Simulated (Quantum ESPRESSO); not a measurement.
# KCrO2: spin-resolved density of states, part 2 of 2

Where do the states of the two spins of KCrO2 lie?

Quantum ESPRESSO 7.5; PBEsol; plane waves with GBRV 1.5 PBE potentials, no spin-orbit coupling.

So far, absolute magnetization (μB): step 2 (the magnetic state) 6.04.

## Step 3: Post-processing

Level of this step: PBEsol; plane waves with GBRV 1.5 PBE potentials, no spin-orbit coupling, projections on orthogonalised atomic orbitals (Quantum ESPRESSO).

projwfc.in reads:

```
&PROJWFC
  prefix = 'pwscf'
  outdir = './tmp'
  filpdos = 'pdos'
  ngauss = 0
  degauss = 0.01
  DeltaE = 0.05
  Emin = 2.94
  Emax = 16.94
/
```

On the command line:

```sh
$ OMP_NUM_THREADS=1 mpirun -n 4 projwfc.x -nk 4 -in projwfc.in > projwfc.out
```

The program printed:

```text
[banner, memory and clock lines left out]
Program PROJWFC v.7.5 starts

     [... lines left out ...]
     IMPORTANT: XC functional enforced from input :
     Exchange-correlation= PBESOL
                           (   1   4  10   8   0   0   0)
     Any further DFT definition will be discarded
     Please, verify this is what you really want

     G-vector sticks info

     Check: negative core charge=   -0.000005

     negative rho (up, down):  3.841E-03 3.841E-03

     Gaussian broadening (read from input): ngauss,degauss=   0    0.010000

     Calling projwave ....

  Problem Sizes
  natomwfc =           52
  nbnd     =           51
  nkstot   =          156
  npwx     =         2782
  nkb      =          124

     Atomic states used for projection
     (read from pseudopotential files):

     state #   1: atom   1 (K  ), wfc  1 (l=0 m= 1)
     state #   2: atom   1 (K  ), wfc  2 (l=1 m= 1)
     state #   3: atom   1 (K  ), wfc  2 (l=1 m= 2)
     state #   4: atom   1 (K  ), wfc  2 (l=1 m= 3)
     state #   5: atom   1 (K  ), wfc  3 (l=0 m= 1)
     state #   6: atom   1 (K  ), wfc  4 (l=1 m= 1)
     state #   7: atom   1 (K  ), wfc  4 (l=1 m= 2)
     state #   8: atom   1 (K  ), wfc  4 (l=1 m= 3)
     state #   9: atom   2 (K  ), wfc  1 (l=0 m= 1)
     state #  10: atom   2 (K  ), wfc  2 (l=1 m= 1)
     state #  11: atom   2 (K  ), wfc  2 (l=1 m= 2)
     state #  12: atom   2 (K  ), wfc  2 (l=1 m= 3)
     state #  13: atom   2 (K  ), wfc  3 (l=0 m= 1)
     state #  14: atom   2 (K  ), wfc  4 (l=1 m= 1)
     state #  15: atom   2 (K  ), wfc  4 (l=1 m= 2)
     state #  16: atom   2 (K  ), wfc  4 (l=1 m= 3)
     state #  17: atom   3 (Cr1), wfc  1 (l=0 m= 1)
     state #  18: atom   3 (Cr1), wfc  2 (l=1 m= 1)
     state #  19: atom   3 (Cr1), wfc  2 (l=1 m= 2)
     state #  20: atom   3 (Cr1), wfc  2 (l=1 m= 3)
     state #  21: atom   3 (Cr1), wfc  3 (l=0 m= 1)
     state #  22: atom   3 (Cr1), wfc  4 (l=2 m= 1)
     state #  23: atom   3 (Cr1), wfc  4 (l=2 m= 2)
     state #  24: atom   3 (Cr1), wfc  4 (l=2 m= 3)
     state #  25: atom   3 (Cr1), wfc  4 (l=2 m= 4)
     state #  26: atom   3 (Cr1), wfc  4 (l=2 m= 5)
     state #  27: atom   4 (Cr2), wfc  1 (l=0 m= 1)
     state #  28: atom   4 (Cr2), wfc  2 (l=1 m= 1)
     state #  29: atom   4 (Cr2), wfc  2 (l=1 m= 2)
     state #  30: atom   4 (Cr2), wfc  2 (l=1 m= 3)
     state #  31: atom   4 (Cr2), wfc  3 (l=0 m= 1)
     state #  32: atom   4 (Cr2), wfc  4 (l=2 m= 1)
     state #  33: atom   4 (Cr2), wfc  4 (l=2 m= 2)
     state #  34: atom   4 (Cr2), wfc  4 (l=2 m= 3)
     state #  35: atom   4 (Cr2), wfc  4 (l=2 m= 4)
     state #  36: atom   4 (Cr2), wfc  4 (l=2 m= 5)
     state #  37: atom   5 (O  ), wfc  1 (l=0 m= 1)
     state #  38: atom   5 (O  ), wfc  2 (l=1 m= 1)
     state #  39: atom   5 (O  ), wfc  2 (l=1 m= 2)
     state #  40: atom   5 (O  ), wfc  2 (l=1 m= 3)
     state #  41: atom   6 (O  ), wfc  1 (l=0 m= 1)
     state #  42: atom   6 (O  ), wfc  2 (l=1 m= 1)
     state #  43: atom   6 (O  ), wfc  2 (l=1 m= 2)
     state #  44: atom   6 (O  ), wfc  2 (l=1 m= 3)
     state #  45: atom   7 (O  ), wfc  1 (l=0 m= 1)
     state #  46: atom   7 (O  ), wfc  2 (l=1 m= 1)
     state #  47: atom   7 (O  ), wfc  2 (l=1 m= 2)
     state #  48: atom   7 (O  ), wfc  2 (l=1 m= 3)
     state #  49: atom   8 (O  ), wfc  1 (l=0 m= 1)
     state #  50: atom   8 (O  ), wfc  2 (l=1 m= 1)
     state #  51: atom   8 (O  ), wfc  2 (l=1 m= 2)
     state #  52: atom   8 (O  ), wfc  2 (l=1 m= 3)

 [... projections of the bands left out ...]

Lowdin Charges:

     Atom #   1: total charge =   8.6322, s =  2.0068, p =  6.6254, d =  0.0000,
                 spin up      =   4.3161, s =  1.0034,
                 spin up      =   4.3161, p =  3.3127, pz=  1.1171, px=  1.0978, py=  1.0977,
                 spin up      =   4.3161, d =  0.0000, dz2=  0.0000, dxz=  0.0000, dyz=  0.0000, dx2-y2=  0.0000, dxy=  0.0000,
                 spin down    =   4.3161, s =  1.0034,
                 spin down    =   4.3161, p =  3.3127, pz=  1.1171, px=  1.0978, py=  1.0977,
                 spin down    =   4.3161, d =  0.0000, dz2=  0.0000, dxz=  0.0000, dyz=  0.0000, dx2-y2=  0.0000, dxy=  0.0000,
                 polarization =  -0.0000, s = -0.0000, p = -0.0000, d =  0.0000,
     Atom #   2: total charge =   8.6322, s =  2.0068, p =  6.6254, d =  0.0000,
                 spin up      =   4.3161, s =  1.0034,
                 spin up      =   4.3161, p =  3.3127, pz=  1.1171, px=  1.0978, py=  1.0977,
                 spin up      =   4.3161, d =  0.0000, dz2=  0.0000, dxz=  0.0000, dyz=  0.0000, dx2-y2=  0.0000, dxy=  0.0000,
                 spin down    =   4.3161, s =  1.0034,
                 spin down    =   4.3161, p =  3.3127, pz=  1.1171, px=  1.0978, py=  1.0977,
                 spin down    =   4.3161, d =  0.0000, dz2=  0.0000, dxz=  0.0000, dyz=  0.0000, dx2-y2=  0.0000, dxy=  0.0000,
                 polarization =  -0.0000, s = -0.0000, p = -0.0000, d =  0.0000,
     Atom #   3: total charge =  12.5755, s =  2.3350, p =  5.9918, d =  4.2487,
                 spin up      =   7.7294, s =  1.1784,
                 spin up      =   7.7294, p =  2.9962, pz=  0.9985, px=  0.9989, py=  0.9988,
                 spin up      =   7.7294, d =  3.5548, dz2=  0.9624, dxz=  0.5911, dyz=  0.5903, dx2-y2=  0.7206, dxy=  0.6904,
                 spin down    =   4.8461, s =  1.1566,
                 spin down    =   4.8461, p =  2.9956, pz=  0.9982, px=  0.9986, py=  0.9988,
                 spin down    =   4.8461, d =  0.6939, dz2=  0.0851, dxz=  0.1763, dyz=  0.1649, dx2-y2=  0.1336, dxy=  0.1339,
                 polarization =   2.8833, s =  0.0218, p =  0.0006, d =  2.8609,
     Atom #   4: total charge =  12.5754, s =  2.3350, p =  5.9918, d =  4.2486,
                 spin up      =   4.8460, s =  1.1566,
                 spin up      =   4.8460, p =  2.9956, pz=  0.9982, px=  0.9986, py=  0.9988,
                 spin up      =   4.8460, d =  0.6939, dz2=  0.0851, dxz=  0.1763, dyz=  0.1649, dx2-y2=  0.1336, dxy=  0.1339,
                 spin down    =   7.7294, s =  1.1784,
                 spin down    =   7.7294, p =  2.9962, pz=  0.9985, px=  0.9989, py=  0.9988,
                 spin down    =   7.7294, d =  3.5548, dz2=  0.9624, dxz=  0.5911, dyz=  0.5903, dx2-y2=  0.7206, dxy=  0.6904,
                 polarization =  -2.8833, s = -0.0218, p = -0.0006, d = -2.8609,
     Atom #   5: total charge =   6.7968, s =  1.7562, p =  5.0406, d =  0.0000,
                 spin up      =   3.3965, s =  0.8781,
                 spin up      =   3.3965, p =  2.5183, pz=  0.8595, px=  0.8119, py=  0.8469,
                 spin up      =   3.3965, d =  0.0000, dz2=  0.0000, dxz=  0.0000, dyz=  0.0000, dx2-y2=  0.0000, dxy=  0.0000,
                 spin down    =   3.4003, s =  0.8781,
                 spin down    =   3.4003, p =  2.5222, pz=  0.8544, px=  0.8513, py=  0.8165,
                 spin down    =   3.4003, d =  0.0000, dz2=  0.0000, dxz=  0.0000, dyz=  0.0000, dx2-y2=  0.0000, dxy=  0.0000,
                 polarization =  -0.0038, s =  0.0000, p = -0.0039, d =  0.0000,
     Atom #   6: total charge =   6.7968, s =  1.7562, p =  5.0406, d =  0.0000,
                 spin up      =   3.4003, s =  0.8781,
                 spin up      =   3.4003, p =  2.5222, pz=  0.8544, px=  0.8513, py=  0.8165,
                 spin up      =   3.4003, d =  0.0000, dz2=  0.0000, dxz=  0.0000, dyz=  0.0000, dx2-y2=  0.0000, dxy=  0.0000,
                 spin down    =   3.3965, s =  0.8781,
                 spin down    =   3.3965, p =  2.5183, pz=  0.8595, px=  0.8119, py=  0.8469,
                 spin down    =   3.3965, d =  0.0000, dz2=  0.0000, dxz=  0.0000, dyz=  0.0000, dx2-y2=  0.0000, dxy=  0.0000,
                 polarization =   0.0038, s = -0.0000, p =  0.0039, d =  0.0000,
     Atom #   7: total charge =   6.7968, s =  1.7562, p =  5.0406, d =  0.0000,
                 spin up      =   3.3965, s =  0.8781,
                 spin up      =   3.3965, p =  2.5183, pz=  0.8595, px=  0.8119, py=  0.8469,
                 spin up      =   3.3965, d =  0.0000, dz2=  0.0000, dxz=  0.0000, dyz=  0.0000, dx2-y2=  0.0000, dxy=  0.0000,
                 spin down    =   3.4003, s =  0.8781,
                 spin down    =   3.4003, p =  2.5222, pz=  0.8544, px=  0.8513, py=  0.8165,
                 spin down    =   3.4003, d =  0.0000, dz2=  0.0000, dxz=  0.0000, dyz=  0.0000, dx2-y2=  0.0000, dxy=  0.0000,
                 polarization =  -0.0038, s =  0.0000, p = -0.0039, d =  0.0000,
     Atom #   8: total charge =   6.7968, s =  1.7562, p =  5.0406, d =  0.0000,
                 spin up      =   3.4003, s =  0.8781,
                 spin up      =   3.4003, p =  2.5222, pz=  0.8544, px=  0.8513, py=  0.8165,
                 spin up      =   3.4003, d =  0.0000, dz2=  0.0000, dxz=  0.0000, dyz=  0.0000, dx2-y2=  0.0000, dxy=  0.0000,
                 spin down    =   3.3965, s =  0.8781,
                 spin down    =   3.3965, p =  2.5183, pz=  0.8595, px=  0.8119, py=  0.8469,
                 spin down    =   3.3965, d =  0.0000, dz2=  0.0000, dxz=  0.0000, dyz=  0.0000, dx2-y2=  0.0000, dxy=  0.0000,
                 polarization =   0.0038, s = -0.0000, p =  0.0039, d =  0.0000,
     Spilling Parameter:   0.0057
```

It took 4.2 s on 4 MPI ranks of Arm Neoverse V2, shared host; peak memory 0.46 GiB; 18 s of CPU time.

The density of states has structure finer than the step of the table below, so its rows give means over 0.5 eV, whole bins alone (the curve runs from -9.00 to 5.05 eV). Peaks (eV: height): up -6.05: 5.41, -5.10: 4.69, -1.10: 4.91, 1.80: 5.67; down -6.05: 5.41, -5.10: 4.69, -1.10: 4.91, 1.80: 5.67; K1 p up -6.10: 0.0502, -5.00: 0.0349, 3.75: 0.186, 4.35: 0.202; K1 p down -6.10: 0.0502, -5.00: 0.0349, 3.75: 0.186, 4.35: 0.202; Cr3 d up -5.25: 0.609, -1.10: 4.02, 1.35: 1.85.

Gaussian broadening of 0.136 eV on the SCF mesh. Table of density of states by energy, zero at the Fermi level; means over each step; 7 of 10 lines; values in states/eV/cell:

```csv
energy (eV),up,down,K1 p up,K1 p down,Cr3 d up,Cr3 d down,Cr4 d up
-8.0,0,0,0,0,0,0,0
-7.5,0.0433,0.0433,5.2e-5,5.2e-5,0.00453,0.00187,0.00187
-7.0,0.970,0.970,0.00796,0.00796,0.102,0.0403,0.0403
-6.5,2.53,2.53,0.0266,0.0266,0.294,0.101,0.101
-6.0,4.31,4.31,0.0402,0.0402,0.415,0.202,0.202
-5.5,2.77,2.77,0.00792,0.00792,0.488,0.167,0.167
-5.0,4.17,4.17,0.0286,0.0286,0.430,0.354,0.354
-4.5,3.23,3.23,0.0208,0.0208,0.221,0.192,0.192
-4.0,3.12,3.12,0.0118,0.0118,0.130,0.0835,0.0835
-3.5,2.26,2.26,0.0152,0.0152,0.0464,0.0262,0.0262
-3.0,0.598,0.598,0.00571,0.00571,0.00371,0.00157,0.00157
-2.5,2.9e-5,2.9e-5,0,0,0,0,0
-2.0,0.0630,0.0629,1.1e-4,1.1e-4,0.0518,9.2e-4,9.2e-4
-1.5,2.41,2.41,0.00494,0.00494,1.96,0.0568,0.0568
-1.0,3.44,3.44,0.00620,0.00621,2.77,0.0529,0.0529
-0.5,0.0943,0.0944,1.8e-4,1.8e-4,0.0716,6.1e-4,6.1e-4
0.0,0,0,0,0,0,0,0
0.5,0.120,0.120,0.00104,0.00104,0.0502,0.0487,0.0487
1.0,2.69,2.69,0.0227,0.0227,1.06,1.07,1.07
1.5,3.99,3.99,0.0268,0.0268,1.23,1.83,1.83
2.0,3.18,3.18,0.0168,0.0168,0.360,2.24,2.24
2.5,1.35,1.35,0.0407,0.0407,0.0324,0.688,0.688
3.0,3.77,3.77,0.0830,0.0830,0.0301,2.17,2.17
3.5,1.48,1.48,0.124,0.124,0.0114,0.205,0.205
4.0,0.887,0.887,0.115,0.115,0.00626,0.0475,0.0475
4.5,0.632,0.632,0.124,0.124,0.00384,0.0201,0.0202
```

## Step 4: Results

| Quantity | Value |
| --- | --- |
| state | antiferromagnetic |
| largest moment in a sphere | 2.37 μB |

In words: The most distinct maxima of the density of states (up) lie at -6.05, -5.10, -1.10, 1.80 and 3.00 eV, the highest at 1.80 eV. These are Kohn–Sham states without spin–orbit coupling, on the mesh of the self-consistent run. The moments are opposed on like sites, so the totals of the two spins are equal and the projections on single atoms show the splitting. The pseudopotentials were made with another functional, an inconsistency that can move energies. Energies are free energies at an electronic temperature of 1580 K, which lowers moments and differences where the moments are itinerant. No Hubbard term acts here. In such compounds local and semilocal functionals without one often delocalise the d electrons, and can shrink or lose moments and miss the size, sign and order of the couplings.

[Logs and program files are shortened in this print: banners, set-up blocks, solver, clock and traceback lines can be left out without a mark of their own.]

[Logs are printed without paths, hosts, clocks, repeated set-up lines and the standing remarks that a program may print on its own settings, such as how far it seeks lower states.]

[Hosts, paths, dates, database ids (printed as entryN), source tags and the programs' standing remarks are cut or masked in the printed files.]

[Where a cell is said to come from a database of computed structures, the database is the Materials Project.]
